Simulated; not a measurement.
# BaTiO3: deformation potentials from strained cells

What does a small strain do to the gap and valleys of BaTiO3? The cell was relaxed beforehand at this level; its volume lies 1.1 % under that of the starting entry.

Calculated with an electronic-structure code; DFT PBEsol, scalar-relativistic, plane waves, PAW; PAW set soft_1.

## (1) The starting structure

Symmetry: R3m, No. 160, trigonal system. Conventional cell: a = 5.634 Å, b = 5.634 Å, c = 6.926 Å, α = 90.00°, β = 90.00°, γ = 120.00°. Ba has 12 O at 2.76 to 2.89 Å nearest. Nearest to Ti lie 6 O at 1.88 to 2.12 Å. Nearest to O lie 2 Ti at 1.88 to 2.12 Å and 4 Ba at 2.76 to 2.89 Å. Farther neighbours and most contacts between anions are not listed.

Structure file:

```cif
data_structure
_symmetry_space_group_name_H-M 'R3m:H'
_symmetry_Int_Tables_number 160
_cell_length_a 5.6344
_cell_length_b 5.6344
_cell_length_c 6.9260
_cell_angle_alpha 90.000
_cell_angle_beta 90.000
_cell_angle_gamma 120.000
_cell_volume 190.41
loop_
_atom_site_label
_atom_site_type_symbol
_atom_site_symmetry_multiplicity
_atom_site_Wyckoff_symbol
_atom_site_fract_x
_atom_site_fract_y
_atom_site_fract_z
_atom_site_occupancy
Ba1 Ba 3 a 0.33333 0.66667 0.66429 1
Ti1 Ti 3 a 0.33333 0.66667 0.15330 1
O1 O 9 b 0.49793 0.99587 0.01165 1
```

## (2) Tighter thresholds

The runs that follow take small differences, which need a base closer to rest than an ordinary relaxation gives.

File input.yaml:

```yaml
crystal:
  lattice:
    - [2.8171771129, 1.6264979645, 2.3086633555]
    - [-2.8171771129, 1.6264979645, 2.3086633555]
    - [0.0, -3.252995929, 2.3086633555]
  atoms:
    - { symbol: Ba, position: [-0.0023727046, -0.0023727046, -0.0023727046] }
    - { symbol: Ti, position: [0.4866353472, 0.4866353472, 0.4866353472] }
    - { symbol: O, position: [0.5095804456, 0.5095804456, 0.0157764662] }
    - { symbol: O, position: [0.0157764662, 0.5095804456, 0.5095804456] }
    - { symbol: O, position: [0.5095804456, 0.0157764662, 0.5095804456] }
kpoints:
  mp_grid: { grid: [6, 6, 6] }
hamiltonian:
  xc: pbesol
  pseudopotentials: { kind: paw, paw: { folder: soft_1 }, xc_functional: pbe }
scf:
  occupations: { method: fixed }
output:
  forces: true
  stress: true
  eigenvalues: true
basis:
  ecutwfc: 600.0
relax:
  adjacent_minimum: "off"
  f_tol: 0.001
  max_steps: 60
  cell: { stress_tol: 0.01 }
```

Started as:

```bash
> dft run input.yaml --threads 4 --pin off --max-ram 16384MiB --backend cpu --events-out ev --progress --plain --runs-dir out
```

Numbers of over 12 decimals in the logs are rounded to 6 here.

Log:

```text
Engine: dft, aarch64-unknown-linux-gnu
Pseudopotentials: kind: paw
Pseudopotential: Ba, paw, valence charge 10, recommended cutoff 420 eV (normal), soft_1/Ba.paw
Pseudopotential: Ti, paw, valence charge 12, recommended cutoff 420 eV (normal), soft_1/Ti.paw
Pseudopotential: O, paw, valence charge 6, recommended cutoff 420 eV (normal), soft_1/O.paw
Functional definition: PBEsol
[...]
cell:  # Å, volume = 63.4676 Å³
    - [2.817291, 1.626564, 2.308332]
    - [-2.817291, 1.626564, 2.308332]
    - [0, -3.253128, 2.308332]
  atoms:
    - { symbol: Ba, position: [-0.00234089, -0.00234089, -0.00234089] }
    - { symbol: Ti, position: [0.486623, 0.486623, 0.486623] }
    - { symbol: O, position: [0.509561, 0.509561, 0.015797] }
    - { symbol: O, position: [0.015797, 0.509561, 0.509561] }
    - { symbol: O, position: [0.509561, 0.015797, 0.509561] }
[key lines of the parts left out:]
SCF converged after 5 iterations
Free energy (F): -10027.659746 eV
Fermi energy:    10.223412 eV
P = ⅓ Tr σ = 0.0015 GPa (0.015 kbar)
```

Run time: 15 s. Hardware: 4 threads of Arm Neoverse V1, shared host; peak memory 0.38 GiB; 58 s of CPU time.

Little changed from the start: no atom moved by 0.005 Å and no cell edge by 0.1 %.

This step gave:

- free energy: -10027.6597 eV
- pressure: 0.001517 GPa
- energy per atom: -2005.5319 eV
- volume per atom: 12.69 Å³/atom
- VBM k: -0.5, -0.5, -0.5
- CBM k: 0, 0, 0
- gap on the ground-state mesh: 2.319 eV
- direct gap on the ground-state mesh: 2.625 eV

## (3) Effective masses

Central differences along 13 directions give the curvature at each extremum. Two step lengths are used, which the caption names.

File input.yaml:

```yaml
crystal:
  lattice:
    - [2.8172912204, 1.6265638445, 2.3083321073]
    - [-2.8172912204, 1.6265638445, 2.3083321073]
    - [0.0, -3.253127689, 2.3083321073]
  atoms:
    - { symbol: Ba, position: [-0.0023408898, -0.0023408898, -0.0023408898] }
    - { symbol: Ti, position: [0.4866226436, 0.4866226436, 0.4866226436] }
    - { symbol: O, position: [0.5095607717, 0.5095607717, 0.0157967029] }
    - { symbol: O, position: [0.0157967029, 0.5095607717, 0.5095607717] }
    - { symbol: O, position: [0.5095607717, 0.0157967029, 0.5095607717] }
kpoints:
  mp_grid: { grid: [6, 6, 6] }
hamiltonian:
  xc: pbesol
  pseudopotentials: { kind: paw, paw: { folder: soft_1 }, xc_functional: pbe }
scf:
  occupations: { method: gaussian, width: 0.01 }
  n_extra_bands: 11
output:
  eigenvalues: true
  eigenstates:
    kpoints:
      - [0.0, 0.0, 0.0]
      - [0.003587087, -0.003587087, 0.0]
      - [0.002071005, 0.002071005, -0.004142011]
      - [0.00293906, 0.00293906, 0.00293906]
      - [0.004000875, -0.001072031, -0.002928844]
      - [0.001072031, -0.004000875, 0.002928844]
      - [0.004614682, -0.000458224, 0.002078229]
      - [0.000458224, -0.004614682, -0.002078229]
      [... 151 more points cut here ...]
basis:
  ecutwfc: 600.0
checkpoint:
  read: start.run
  write: ck
  compress: false
  write_wavefunctions: false
  write_every: 100000
```

Log:

```text
Warning: checkpoint.read: basis.xc_grid differs: saved 2, current 1 (points along each axis for each point of the dense box; where the key is left out runs that use forces, runs that use the stress, dielectric runs by a finite field, finite-displacement phonons, runs of phonons.displacement_patterns under a GGA or a meta-GGA, phonons by method: dfpt, dielectric runs by the response, runs on support functions, runs on [...]
[...]
--- Band table (eV; the first three rows and the last of 32) ---
  k-point 0: bands = [... 16 lower, 9.1003, 9.7901, 9.9175, 9.9175, 12.5427, 12.5427, 12.6926, 14.7839, ... 7 higher]
  k-point 1: bands = [... 16 lower, 8.9175, 9.3540, 9.7849, 9.7960, 12.5970, 12.9473, 12.9758, 14.7811, ... 7 higher]
  k-point 2: bands = [... 16 lower, 8.5859, 8.7548, 9.4699, 9.5547, 12.6696, 13.6673, 13.7590, 14.7694, ... 7 higher]
  k-point 31: bands = [... 16 lower, 7.9416, 10.2063, 10.2063, 10.2234, 14.6402, 14.7663, 14.7663, 16.9298, ... 7 higher]
[key lines of the parts left out:]
SCF converged after 6 iterations
Free energy (F): -10027.659797 eV
Fermi energy:    11.383045 eV
```

It took 14 s on 4 threads; peak memory 0.54 GiB; 55 s of CPU time.

Numbers from this step:

- free energy: -10027.6598 eV
- energy per atom: -2005.5320 eV
- gap: 2.319 eV
- least direct gap at the extrema: 2.625 eV

Principal masses from central differences at 0.008 and 0.03 1/Å; none where several bands meet, where no mass tensor could be fitted or where the gap at the point is too small for a parabola; further search points (duplicates, points on the flank of a listed extremum, points without a mass tensor) are left out; none for the valence maximum, since another band lies close below it and the curvature changes within a few kT or between the two step lengths. Band extrema:

```tsv
band	point	k1	k2	k3	valleys in the zone	degeneracy	E - E_VBM (eV)	direct gap there (eV)	m1 (m_e)	m2 (m_e)	m3 (m_e)	DOS mass of one valley (m_e)	conductivity mass (m_e)	non-parabolicity (1/eV)
conduction	Γ	0	0	0	1	2	2.319	2.625	-	-	-	-	-	-
valence	T	-0.5	-0.5	-0.5	1	1	0	4.417	-	-	-	-	-	-
```

The refined gap is 2.319 eV, within a few meV of the value on the ground-state mesh. Spin–orbit coupling is left out, and with these heavy atoms it can move the edges and change the masses.

## (4) Strained cell: uniform, +0.5 %

Uniform scaling of the cell gives the volume potentials and the stiffness against it.

The cell differs from the one that the last finished run ended in (a 3.989 → 4.009 Å, b 3.989 → 4.009 Å, c 3.989 → 4.009 Å).

File input.yaml:

```yaml
crystal:
  lattice:
    - [2.8313776765, 1.6346966637, 2.3198737679]
    - [-2.8313776765, 1.6346966637, 2.3198737679]
    - [0.0, -3.2693933274, 2.3198737679]
  atoms:
    - { symbol: Ba, position: [-0.0023408898, -0.0023408898, -0.0023408898] }
    - { symbol: Ti, position: [0.4866226436, 0.4866226436, 0.4866226436] }
    - { symbol: O, position: [0.5095607717, 0.5095607717, 0.0157967029] }
    - { symbol: O, position: [0.0157967029, 0.5095607717, 0.5095607717] }
    - { symbol: O, position: [0.5095607717, 0.0157967029, 0.5095607717] }
kpoints:
  mp_grid: { grid: [6, 6, 6] }
hamiltonian:
  xc: pbesol
  pseudopotentials: { kind: paw, paw: { folder: soft_1 }, xc_functional: pbe }
scf:
  occupations: { method: gaussian, width: 0.01 }
  n_extra_bands: 8
output:
  forces: true
  stress: true
  eigenvalues: true
  eigenstates: { kpoints: [[0.0, 0.0, 0.0], [0.5, 0.5, 0.5]] }
  write_potential: true
  volumetric_format: npy
basis:
  ecutwfc: 600.0
relax:
  adjacent_minimum: "off"
  f_tol: 0.002
  max_steps: 30
```

Log:

```text
[...]
--- Relaxed structure (5 steps of the walk, 5 accepted, 0 SCFs on fresh bases) ---
  F+E_penalty+E_count = -10027.65443656 eV   max|allowed force component| = 9.366e-4 eV/Å
  atoms:
    - { symbol: Ba, position: [-0.00342136, -0.00342136, -0.00342136] }
    - { symbol: Ti, position: [0.484501, 0.484501, 0.484501] }
    - { symbol: O, position: [0.510120, 0.510120, 0.017880] }
    - { symbol: O, position: [0.017880, 0.510120, 0.510120] }
    - { symbol: O, position: [0.510120, 0.017880, 0.510120] }
[key lines of the parts left out:]
SCF converged after 6 iterations
Free energy (F): -10027.654437 eV
Fermi energy:    11.210356 eV
P = ⅓ Tr σ = -1.7451 GPa (-17.451 kbar)
```

Wall time 15 s (4 threads); peak memory 0.43 GiB.

Relaxation path:

```tsv
step	energy less that of the first step (eV)	largest force component (eV/Å)
1	0.0000	0.1340
2	-0.0004	0.1661
3	-0.0010	0.1359
4	-0.0021	0.0244
5	-0.0023	0.0009
```

Forces are held to the 6 operations that the run works with; a distortion that breaks them can't arise in this run.

The atoms that moved most (Å):

```tsv
atom	dx	dy	dz	length
Ti2	0.000	0.000	-0.015	0.015
O4	0.004	0.002	0.007	0.009
O5	-0.004	0.002	0.007	0.009
O3	0.000	-0.005	0.007	0.009
Ba1	0.000	0.000	-0.008	0.008
```

Final coordinates:

```
Ba Ti O
1.0
     2.83138    1.63470    2.31987
    -2.83138    1.63470    2.31987
     0.00000   -3.26939    2.31987
Ba Ti O
1 1 3
Direct
  0.99658 0.99658 0.99658
  0.48450 0.48450 0.48450
  0.51012 0.51012 0.01788
  0.01788 0.51012 0.51012
  0.51012 0.01788 0.51012
```

From the run's Fermi level; bands 1 to 20 are filled. Levels at the listed points:

```tsv
k1	k2	k3	band 18 (eV)	band 19 (eV)	band 20 (eV)	band 21 (eV)	band 22 (eV)	band 23 (eV)
0	0	0	-1.717	-1.581	-1.581	1.207	1.207	1.373
0.5	0.5	0.5	-1.231	-1.231	-1.207	3.152	3.31	3.31
```

The pressure is -1.75 GPa.

## (5) Strained cell: uniform, -0.5 %

The same strain reversed: the difference of the two runs gives the linear term.

The cell differs from the one that the last finished run ended in (a 4.009 → 3.969 Å, b 4.009 → 3.969 Å, c 4.009 → 3.969 Å).

Changes to input.yaml since step 4:

```diff
@@ -2,5 +2,5 @@
   lattice:
-    - [2.8313776765, 1.6346966637, 2.3198737679]
-    - [-2.8313776765, 1.6346966637, 2.3198737679]
-    - [0.0, -3.2693933274, 2.3198737679]
+    - [2.8032047643, 1.6184310253, 2.2967904468]
+    - [-2.8032047643, 1.6184310253, 2.2967904468]
+    - [0.0, -3.2368620505, 2.2967904468]
   atoms:
```

Log:

```text
[...]
Crystal: 5 atoms, lattice volume = 62.520 Å³
Basis set: ecut = 600 eV, 2103 PW (Γ), exchange–correlation on 64×64×64 points (8 copies of the dense FFT grid, shifted against one another)
Bands: 28, of which v1, the nominal top of the filled ones, is band 20 counted from 1 (19 counted from 0)
Symmetry: 6 space group operations
[...]
--- Relaxed structure (6 steps of the walk, 6 accepted, 0 SCFs on fresh bases) ---
  F+E_penalty+E_count = -10027.65403071 eV   max|allowed force component| = 1.828e-3 eV/Å
  atoms:
    - { symbol: Ba, position: [-0.0012912, -0.0012912, -0.0012912] }
    - { symbol: Ti, position: [0.488949, 0.488949, 0.488949] }
    - { symbol: O, position: [0.508947, 0.508947, 0.013648] }
    - { symbol: O, position: [0.013648, 0.508947, 0.508947] }
    - { symbol: O, position: [0.508947, 0.013648, 0.508947] }
[key lines of the parts left out:]
SCF converged after 6 iterations
Free energy (F): -10027.654031 eV
Fermi energy:    11.559828 eV
P = ⅓ Tr σ = 1.9606 GPa (19.606 kbar)
```

Run time: 15 s. Hardware: 4 threads; peak memory 0.42 GiB.

Step by step:

```tsv
step	energy less that of the first step (eV)	largest force component (eV/Å)
1	0.0000	0.1369
2	-0.0004	0.1619
3	-0.0010	0.1281
4	-0.0019	0.0419
5	-0.0022	0.0018
6	-0.0022	0.0018
```

Forces are held to the 6 operations that the run works with; a distortion that breaks them can't arise in this run.

The atoms that moved most (Å):

```tsv
atom	dx	dy	dz	length
Ti2	0.000	0.000	0.016	0.016
O4	-0.004	-0.002	-0.008	0.009
O5	0.004	-0.002	-0.008	0.009
O3	0.000	0.005	-0.008	0.009
Ba1	0.000	0.000	0.007	0.007
```

Final coordinates:

```cif
data_structure
_symmetry_space_group_name_H-M 'P 1'
_symmetry_Int_Tables_number 1
_cell_length_a 3.9689
_cell_length_b 3.9689
_cell_length_c 3.9689
_cell_angle_alpha 89.867
_cell_angle_beta 89.867
_cell_angle_gamma 89.867
_cell_volume 62.52
loop_
_atom_site_label
_atom_site_type_symbol
_atom_site_fract_x
_atom_site_fract_y
_atom_site_fract_z
_atom_site_occupancy
Ba1 Ba 0.99871 0.99871 0.99871 1
Ti2 Ti 0.48895 0.48895 0.48895 1
O3 O 0.50895 0.50895 0.01365 1
O4 O 0.01365 0.50895 0.50895 1
O5 O 0.50895 0.01365 0.50895 1
```

From the run's Fermi level; bands 1 to 20 are filled. Levels at the listed points:

```tsv
k1	k2	k3	band 18 (eV)	band 19 (eV)	band 20 (eV)	band 21 (eV)	band 22 (eV)	band 23 (eV)
0	0	0	-1.462	-1.347	-1.347	1.112	1.112	1.242
0.5	0.5	0.5	-1.123	-1.123	-1.112	3.367	3.461	3.461
```

The pressure is 1.96 GPa.

## (6) Strained cell: along x, +0.5 %

A stretch along x gives the potentials and stresses for that axis.

The cell differs from the one that the last finished run ended in (a 3.969 → 3.999 Å, b 3.969 → 3.999 Å, c 3.969 → 3.989 Å, γ 89.9 → 90.2°).

Changes to input.yaml since step 5:

```diff
@@ -2,5 +2,5 @@
   lattice:
-    - [2.8032047643, 1.6184310253, 2.2967904468]
-    - [-2.8032047643, 1.6184310253, 2.2967904468]
-    - [0.0, -3.2368620505, 2.2967904468]
+    - [2.8313776765, 1.6265638445, 2.3083321073]
+    - [-2.8313776765, 1.6265638445, 2.3083321073]
+    - [0.0, -3.253127689, 2.3083321073]
   atoms:
```

Log:

```text
[...]
Crystal: 5 atoms, lattice volume = 63.785 Å³
Basis set: ecut = 600 eV, 2103 PW (Γ), exchange–correlation on 64×64×64 points (8 copies of the dense FFT grid, shifted against one another)
Bands: 28, of which v1, the nominal top of the filled ones, is band 20 counted from 1 (19 counted from 0)
Symmetry: 2 space group operations
[...]
--- Relaxed structure (5 steps of the walk, 5 accepted, 0 SCFs on fresh bases) ---
  F+E_penalty+E_count = -10027.65845811 eV   max|allowed force component| = 2.527e-4 eV/Å
  atoms:
    - { symbol: Ba, position: [-0.00280313, -0.00280313, -0.00226514] }
    - { symbol: Ti, position: [0.485557, 0.485557, 0.486871] }
    - { symbol: O, position: [0.510016, 0.510016, 0.015707] }
    - { symbol: O, position: [0.016910, 0.509520, 0.509444] }
    - { symbol: O, position: [0.509520, 0.016910, 0.509444] }
[key lines of the parts left out:]
SCF converged after 6 iterations
Free energy (F): -10027.658458 eV
Fermi energy:    11.325604 eV
P = ⅓ Tr σ = -0.6260 GPa (-6.260 kbar)
```

Run time: 25 s. Hardware: 4 threads; peak memory 0.48 GiB; 99 s of CPU time.

Step by step:

```tsv
step	energy less that of the first step (eV)	largest force component (eV/Å)
1	0.0000	0.0409
2	-0.0001	0.0530
3	-0.0001	0.0413
4	-0.0003	0.0090
5	-0.0003	0.0003
```

The run keeps the 2 symmetry operations that it works with, so distortions that break them were not tested.

The relaxed structure:

```cif
data_structure
_symmetry_space_group_name_H-M 'P 1'
_symmetry_Int_Tables_number 1
_cell_length_a 3.9989
_cell_length_b 3.9989
_cell_length_c 3.9889
_cell_angle_alpha 89.867
_cell_angle_beta 89.867
_cell_angle_gamma 90.153
_cell_volume 63.78
loop_
_atom_site_label
_atom_site_type_symbol
_atom_site_fract_x
_atom_site_fract_y
_atom_site_fract_z
_atom_site_occupancy
Ba1 Ba 0.99720 0.99720 0.99773 1
Ti2 Ti 0.48556 0.48556 0.48687 1
O3 O 0.51002 0.51002 0.01571 1
O4 O 0.01691 0.50952 0.50944 1
O5 O 0.50952 0.01691 0.50944 1
```

From the run's Fermi level; bands 1 to 20 are filled. Levels at the listed points:

```tsv
k1	k2	k3	band 18 (eV)	band 19 (eV)	band 20 (eV)	band 21 (eV)	band 22 (eV)	band 23 (eV)
0	0	0	-1.624	-1.515	-1.498	1.168	1.177	1.32
0.5	0.5	0.5	-1.2	-1.194	-1.168	3.218	3.35	3.366
```

From the first step to the last the energy fell by 0.000 eV, and the largest move was 0.006 Å (Ti2).

## (7) Strained cell: along x, -0.5 %

The same strain reversed: the difference of the two runs gives the linear term.

The cell differs from the one that the last finished run ended in (a 3.999 → 3.979 Å, b 3.999 → 3.979 Å, γ 90.2 → 89.6°).

Changes to input.yaml since step 6:

```diff
@@ -2,4 +2,4 @@
   lattice:
-    - [2.8313776765, 1.6265638445, 2.3083321073]
-    - [-2.8313776765, 1.6265638445, 2.3083321073]
+    - [2.8032047643, 1.6265638445, 2.3083321073]
+    - [-2.8032047643, 1.6265638445, 2.3083321073]
     - [0.0, -3.253127689, 2.3083321073]
```

Log:

```text
[...]
Crystal: 5 atoms, lattice volume = 63.150 Å³
Basis set: ecut = 600 eV, 2103 PW (Γ), exchange–correlation on 64×64×64 points (8 copies of the dense FFT grid, shifted against one another)
Bands: 28, of which v1, the nominal top of the filled ones, is band 20 counted from 1 (19 counted from 0)
Symmetry: 2 space group operations
[...]
--- Relaxed structure (5 steps of the walk, 5 accepted, 0 SCFs on fresh bases) ---
  F+E_penalty+E_count = -10027.65839883 eV   max|allowed force component| = 4.900e-4 eV/Å
  atoms:
    - { symbol: Ba, position: [-0.00188386, -0.00188386, -0.00241595] }
    - { symbol: Ti, position: [0.487715, 0.487715, 0.486341] }
    - { symbol: O, position: [0.509143, 0.509143, 0.015885] }
    - { symbol: O, position: [0.014700, 0.509526, 0.509695] }
    - { symbol: O, position: [0.509526, 0.014700, 0.509695] }
[key lines of the parts left out:]
SCF converged after 6 iterations
Free energy (F): -10027.658399 eV
Fermi energy:    11.442422 eV
P = ⅓ Tr σ = 0.6691 GPa (6.691 kbar)
```

Run time: 26 s. Hardware: 4 threads; peak memory 0.48 GiB; 1.7 min of CPU time.

The steps of the relaxation:

```tsv
step	energy less that of the first step (eV)	largest force component (eV/Å)
1	0.0000	0.0420
2	-0.0001	0.0510
3	-0.0001	0.0389
4	-0.0003	0.0119
5	-0.0003	0.0005
```

The run keeps the 2 symmetry operations that it works with, so distortions that break them were not tested.

Final coordinates:

```xyz
5
Lattice="2.8032 1.6266 2.3083 -2.8032 1.6266 2.3083 0.0000 -3.2531 2.3083" Properties=species:S:1:pos:R:3 pbc="T T T"
Ba    0.0000    0.0017   -0.0143
Ti    0.0000    0.0045    3.3743
O     0.0000    1.6046    2.3872
O    -1.3871   -0.8054    2.3866
O     1.3871   -0.8054    2.3866
```

From the run's Fermi level; bands 1 to 20 are filled. Levels at the listed points:

```tsv
k1	k2	k3	band 18 (eV)	band 19 (eV)	band 20 (eV)	band 21 (eV)	band 22 (eV)	band 23 (eV)
0	0	0	-1.565	-1.434	-1.417	1.141	1.151	1.3
0.5	0.5	0.5	-1.165	-1.161	-1.141	3.296	3.4	3.417
```

From the first step to the last the energy fell by 0.000 eV, and the largest move was 0.006 Å (Ti2).

[end of part 1 of 2]

[Launcher and loader lines and one remark on files are left out of these logs.]

[Logs are printed without paths, hosts, clocks, repeated set-up lines and the standing remarks that a program may print on its own settings, such as how far it seeks lower states.]

[Hosts, paths, dates, database ids (printed as entryN), source tags and the programs' standing remarks are cut or masked in the printed files.]
